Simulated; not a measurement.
## Germanium (Fd-3m, 2 atoms a cell): a many-body input that goes wrong, and its mend

What is wrong with this input for Germanium (Fd-3m, 2 atoms a cell)?

Method: G0W0 on r2SCAN, plane waves, PAW; PAW set soft_1.

### 1. Starting point

It takes space group Fd-3m (No. 227, cubic). The conventional cell has a = 5.658 Å, b = 5.658 Å, c = 5.658 Å, α = 90.00°, β = 90.00°, γ = 90.00°. Nearest to Ge lie 4 Ge at 2.45 Å.

As a file:

```cif
data_structure
_symmetry_space_group_name_H-M 'Fd-3m:1'
_symmetry_Int_Tables_number 227
_cell_length_a 5.6578
_cell_length_b 5.6578
_cell_length_c 5.6578
_cell_angle_alpha 90.000
_cell_angle_beta 90.000
_cell_angle_gamma 90.000
_cell_volume 181.11
loop_
_atom_site_label
_atom_site_type_symbol
_atom_site_symmetry_multiplicity
_atom_site_Wyckoff_symbol
_atom_site_fract_x
_atom_site_fract_y
_atom_site_fract_z
_atom_site_occupancy
Ge1 Ge 8 b 0.00000 0.00000 0.50000 1
```

The cell and positions come from the Crystallography Open Database and are kept as given unless a step says otherwise.

### 2. First try

input.yaml reads:

```yaml
crystal:
  lattice:
    - [0.0, 2.82891, 2.82891]
    - [2.82891, 0.0, 2.82891]
    - [2.82891, 2.82891, 0.0]
  atoms:
    - { symbol: Ge, position: [0.0, 0.0, 0.0] }
    - { symbol: Ge, position: [0.25, 0.25, 0.25] }
kpoints:
  mp_grid: { grid: [4, 4, 4] }
hamiltonian:
  xc: r2scan
  pseudopotentials: { kind: paw, paw: { folder: soft_1 } }
scf:
  occupations: { method: fixed }
gw:
  n_empty_bands: 2
  ecut_chi: 80
  qp_bands: [v2, c2]
  qp_kpoints: band_edges
  screening: { model: contour_deformation }
```

On the command line:

```bash
$ dft run input.yaml --threads 4 --pin off --max-ram 138240MiB --backend cuda --events-out ev --progress --plain --runs-dir out --devices 1 --max-vram 26GiB
```

Numbers of over 12 decimals in the logs are rounded to 6 here.

What it wrote:

```text
GPUs: using 1 of 1 available (devices: 1).
Engine: dft, x86_64-unknown-linux-gnu
Pseudopotentials: kind: paw
Pseudopotential: Ge, paw, valence charge 14, recommended cutoff 500 eV (meta_gga), soft_1/Ge.paw
Functional definition: r2SCAN
  parameter k0 = 0.174
  parameter k1 = 0.065
  parameter a1 = 4.9479
  exchange = r2scan_x(k0 = k0, k1 = k1, a1 = a1)
  correlation = r2scan_c
device memory: the entry about to start is reckoned to put 1.6 GiB on a device that reports 47.5 GiB free (of which the cap on the GPU budget leaves the run 26.0 GiB)
GPU FFT provider: cuFFT
GPU libraries: cuBLAS 13.8.2, cuFFT 12.4.0, cuSOLVER 12.3.4
Crystal: 2 atoms, lattice volume = 45.278 Å³
Basis set: ecut = 500 eV, 1139 PW (Γ), exchange–correlation on 120×120×120 points (64 copies of the dense FFT grid, shifted against one another)
Bands: 18, of which v1, the nominal top of the filled ones, is band 14 counted from 1 (13 counted from 0)
Symmetry: 48 space group operations
Space group: Fd-3m (ITA 227), of the structure as read, at distance tolerance 3.6e-5 Å
k-points: 8 of 64
Non-local potential: Ge, projectors of the file, l = 0: 2, l = 1: 2, l = 2: 3, l = 3: 1
PAW form: soft (Blöchl's): semilocal exchange-correlation on the pseudo side does not see the compensation charge
PAW frozen core: Ge, regenerated for the run's functional (the file was generated under x = pbe(κ = 0.804, μ = 0.219515), c = pbe(β = 0.066725))
PAW one-centre angular grid: Ge, 590 points (default); XC on 160 Gauss nodes
Initial density: superposition of atomic densities (chi_scale 0.1, normalization cell)
Initial wavefunctions: pseudopotential atomic-orbital guess
GPU buffer pool allocated for 27000 grid points (all kernels)
GPU transforms: local potential and band sums: pruned to the plane-wave sphere, on 30×30×30
Functional: x = r2scan, c = r2scan; τ floored in thin density (d = 2e-4 eV/Å³)
iter 1 solved again at ethr=2.01e-3 eV; its pass at ethr=3.10e-3 eV (dr2=5.62e-1 eV) is discarded
SCF iter   1: F=—  HF=-8605.510332 eV  |F-HF|=—  |Δ(HF+E_count)|=         —  Δρ=4.06e-2  dr2=5.63e-1  dr2_τ=5.35e-3  ethr=2.01e-3  ⟨swp⟩=1.0  Hψ=801  notcnv=0  defer=2
preconditioner: auto → none  [insulator: Δε(μ)=0.166 eV  Ē_g=24.255 eV  n_scr=14 (ndim 8)  ℏωp=29.2 eV  f_vac=0.000  ε∞_Penn≈2.4]
SCF iter   2: F=—  HF=-8605.555374 eV  |F-HF|=—  |Δ(HF+E_count)|=   4.50e-2  Δρ=2.05e-2  dr2=1.19e-1  dr2_τ=7.75e-4  ethr=2.01e-3  ⟨swp⟩=2.2  Hψ=167  notcnv=0  defer=12
SCF iter   3: F=—  HF=-8605.589074 eV  |F-HF|=—  |Δ(HF+E_count)|=   3.37e-2  Δρ=3.14e-3  dr2=1.86e-3  dr2_τ=3.71e-5  ethr=4.24e-4  ⟨swp⟩=3.1  Hψ=278  notcnv=0  defer=12
SCF iter   4: F=—  HF=-8605.587151 eV  |F-HF|=—  |Δ(HF+E_count)|=   1.92e-3  Δρ=6.81e-4  dr2=7.90e-5  dr2_τ=1.11e-6  ethr=6.64e-6  ⟨swp⟩=2.6  Hψ=283  notcnv=0  defer=12
SCF iter   5: F=—  HF=-8605.587192 eV  |F-HF|=—  |Δ(HF+E_count)|=   4.07e-5  Δρ=1.36e-4  dr2=3.59e-6  dr2_τ=6.24e-8  ethr=2.82e-7  ⟨swp⟩=2.0  Hψ=257  notcnv=0  defer=12
SCF iter   6: F=-8605.587193 eV  HF=-8605.587193 eV  |F-HF|=5.53e-9  |Δ(HF+E_count)|=   1.13e-6  Δρ=4.07e-6  dr2=1.82e-9  dr2_τ=9.56e-11  ethr=3.57e-10  ⟨swp⟩=3.8  Hψ=601  notcnv=0
SCF 1 converged in 6 iterations: F = -8605.587193 eV  dr2 = 1.82e-9
[...]
device memory: the entry about to start is reckoned to put 2.4 GiB on a device that reports 47.2 GiB free (of which the cap on the GPU budget leaves the run 26.0 GiB)
NSCF: frozen V_eff on 8 k-points
[...]
device memory: the entry about to start is reckoned to put 1.6 GiB on a device that reports 47.2 GiB free (of which the cap on the GPU budget leaves the run 26.0 GiB)
NSCF: frozen V_eff on 8 k-points
SCF converged after 6 iterations
Free energy (F): -8605.587193 eV
Harris-Foulkes:  -8605.587193 eV  (|F-HF|=5.53e-9)
Internal energy: -8605.587193 eV  (E = F + TS)
E sigma→0 (E₀):  -8605.587193 eV
Fermi energy:    8.380296 eV
--- Per-component energies (eV) ---
  E_band       = -317.501222
  E_kinetic    = 185.505042
  E_local      = -4504.931585  (includes V_loc(G=0)·N_el)
  E_nonlocal   = 437.995932
  E_hartree    = 2151.049603
  E_xc         = -131.627709
  E_vxc        = -136.472669  (∫ρ·V_xc dr)
  E_paw        = -4054.272240  (= ΣΔE_a)
  E_vpaw       = -608.806322  (= ΣTr[D̂ρ^β])
  E_aug_tail   = -0.000008  (compensation charges beyond the density's cutoff)
  E_vtau       = 7.109291  (kinetic-family band-sum trace: ∫τ·v_τ [+ j·A + Jᵃ·Aᵃ] dr)
  E_ewald      = -2687.134708
  E_core_change = -2.171521  (= ΣΔE_core)
  E_smearing   = -0.000000  (= −TS)
  E_closure    = 0.000000  (closes the sum)
  Σ components = -8605.587193   (vs F -8605.587193, Δ=0.00e0)
--- Band table (eV; the first three rows and the last of 8) ---
  k-point 0: bands = [... 10 lower, -4.9129, 8.3803, 8.3803, 8.3803, 8.8302, 11.0981, 11.0981, 11.0981]
  k-point 1: bands = [... 10 lower, -4.1335, 3.5530, 7.4501, 7.4501, 9.3352, 12.2418, 12.2418, 14.4863]
  k-point 2: bands = [... 10 lower, -2.7180, 0.5189, 6.8967, 6.8967, 8.8415, 12.3728, 12.3728, 16.0328]
  k-point 7: bands = [... 10 lower, -0.7223, -0.7223, 4.3217, 4.3217, 13.0765, 13.0765, 13.4287, 13.4287]
```

Elapsed: 6 s, on 1 × NVIDIA H100 80GB HBM3 (shared by 3 runs) with 4 threads of AMD EPYC 7R13 (Zen 3), shared host; peak memory 0.93 GiB.

Reading the cycles: dr2 is the Hartree energy of the density residual (eV), the measure of convergence; HF is the Harris–Foulkes estimate of the energy, which meets the free energy F at convergence.

Q: What is the fault?

The self-consistent loop converged; the step after it was not made. The program's words: G₀W₀ refused: the quasiparticle rows reach c2, inside the degenerate multiplet of c2 to c4 at k-index 0, which gw.n_empty_bands = 2 cuts: a row's own level would stand in its own sum at a weight under one; raise gw.n_empty_bands to 4 or more, or end gw.qp_bands at c1 or below

The fault: two empty bands. The screening and the self-energy are sums over empty states, and two bands hold almost none of them; where the cut also splits a degenerate level, the program refuses for that.

### 3. A better input

Now the one-shot GW correction: screening in the RPA, then the self-energy of the levels asked for. This step takes PAW set soft_1 files.

input.yaml, as its differences from that of step 2:

```diff
@@ -16,4 +16,4 @@
 gw:
-  n_empty_bands: 2
-  ecut_chi: 80
+  n_empty_bands: 102
+  ecut_chi: 100
   qp_bands: [v2, c2]
```

What it wrote:

```text
GPUs: using 1 of 1 available (devices: 1).
[...]
GPU FFT provider: cuFFT
GPU libraries: cuBLAS 13.8.2, cuFFT 12.4.0, cuSOLVER 12.3.4
Crystal: 2 atoms, lattice volume = 45.278 Å³
Basis set: ecut = 500 eV, 1139 PW (Γ), exchange–correlation on 120×120×120 points (64 copies of the dense FFT grid, shifted against one another)
Bands: 18, of which v1, the nominal top of the filled ones, is band 14 counted from 1 (13 counted from 0)
[... 1 set-up line as in the run before ...]
[...]
k-points: 8 of 64
[...]
GPU buffer pool allocated for 27000 grid points (all kernels)
[...]
SCF iter   6: F=-8605.587193 eV  HF=-8605.587193 eV  |F-HF|=5.53e-9  |Δ(HF+E_count)|=   1.13e-6  Δρ=4.07e-6  dr2=1.82e-9  dr2_τ=9.56e-11  ethr=3.57e-10  ⟨swp⟩=3.8  Hψ=601  notcnv=0
SCF 1 converged in 6 iterations: F = -8605.587193 eV  dr2 = 1.82e-9
[...]
NSCF: frozen V_eff on 8 k-points
[...]
0    13      8.3803   -15.8980     1.0607   -14.6589  0.7768     8.2011     8.2019  root
     0    14      8.3803   -15.8980     1.0607   -14.6589  0.7768     8.2011     8.2019  root
     0    15      8.8302   -12.4360    -4.0781   -16.9275  0.7760     9.2494     9.2436  root
     0    16     11.0981    -8.2626    -4.1670   -12.5649  0.7648    11.2340    11.2334  root
     1    13      7.4501   -15.4943     1.2453   -14.0792  0.7708     7.2797     7.2804  root
     1    14      7.4501   -15.4943     1.2453   -14.0792  0.7708     7.2797     7.2804  root
     1    15      9.3352    -9.7393    -3.9542   -13.8857  0.7777     9.5284     9.5274  root
     1    16     12.2418    -8.2034    -4.4407   -12.7357  0.7696    12.3335    12.3334  root
[...]
6    13      5.1537   -15.2261     2.0708   -12.9689  0.7408     4.9661     4.9673  root
     6    14      5.1537   -15.2261     2.0708   -12.9689  0.7408     4.9661     4.9673  root
     6    15      9.3499    -7.2464    -3.8340   -11.0083  0.7858     9.2782     9.2779  root
     6    16      9.3499    -7.2464    -3.8340   -11.0083  0.7858     9.2782     9.2779  root
[key lines of the parts left out:]
SCF converged after 6 iterations
Free energy (F): -8605.587193 eV
Fermi energy:    8.380296 eV
```

Elapsed: 6.2 s, on 1 × NVIDIA H100 80GB HBM3 (shared by 3 runs) with 4 threads; peak memory 1.1 GiB; 11 s of CPU time.

Numbers from this step:

```yaml
bands_summed: 116
rpa_eps_infinity_on_this_mesh_eigenvalues: 242.6, 242.6, 242.6
plane_waves_in_the_screening_matrix: 113
q_points_in_the_mesh: 64
g0w0_gap_on_the_mesh: 0.8036 eV
k_of_the_valence_top: 0, 0, 0
k_of_the_conduction_bottom: 0, 0, -0.5
starting_gap_on_the_mesh: 0.4499 eV
z_at_the_valence_top: 0.7768
z_at_the_conduction_bottom: 0.7805
least_direct_g0w0_gap_on_the_computed_points: 1.042 eV
```

The gap on the mesh goes from 0.45 eV to 0.80 eV, a correction of +0.35 eV. Between the two edge states, bare exchange in place of the xc potential would open the gap by 5.23 eV, and correlation takes back 4.89 eV.

### 4. Results

```json
{
 "first try": "the many-body step was refused after 6 s",
 "better run": "G0W0 gap on the mesh 0.80 eV (4×4×4 mesh, 102 empty bands, screening to 100 eV, PAW set soft_1 files)"
}
```

What this shows: The second run differs in: empty bands and screening cutoff (eV). Bands and cutoff are finite, so the gap is not at the basis limit. The miss can reach some tenths of an eV and take either sign; the mesh is an error of its own. The 4×4×4 mesh is coarse for this cell (its supercell is 16 Å along the shortest edge). The RPA ε∞ on it, from the r2SCAN start, is 242.59; such meshes misread the long-range screening, most where the gap is narrow. On this mesh the RPA ε∞ passes 90, more than nearly any semiconductor shows; a coarse mesh does this where one point with a narrow direct gap carries much weight. The screening is then too strong, and the G0W0 gap should not be taken as the material's. The many-body steps are scalar-relativistic: spin-orbit coupling is not in them.

[Paths, hosts, dates, memory and timing lines, banners, echoed tables and standing remarks are left out of the program output.]

[Logs are printed without paths, hosts, clocks, repeated set-up lines and the standing remarks that a program may print on its own settings, such as how far it seeks lower states.]

[Runs of the session that timed out or met a known fault of the program may be left out.]

[Cells called generated may have been cut or substituted from an entry of the Crystallography Open Database or the Materials Project.]

[Hosts, paths, dates, database ids (printed as entryN), source tags and the programs' standing remarks are cut or masked in the printed files.]
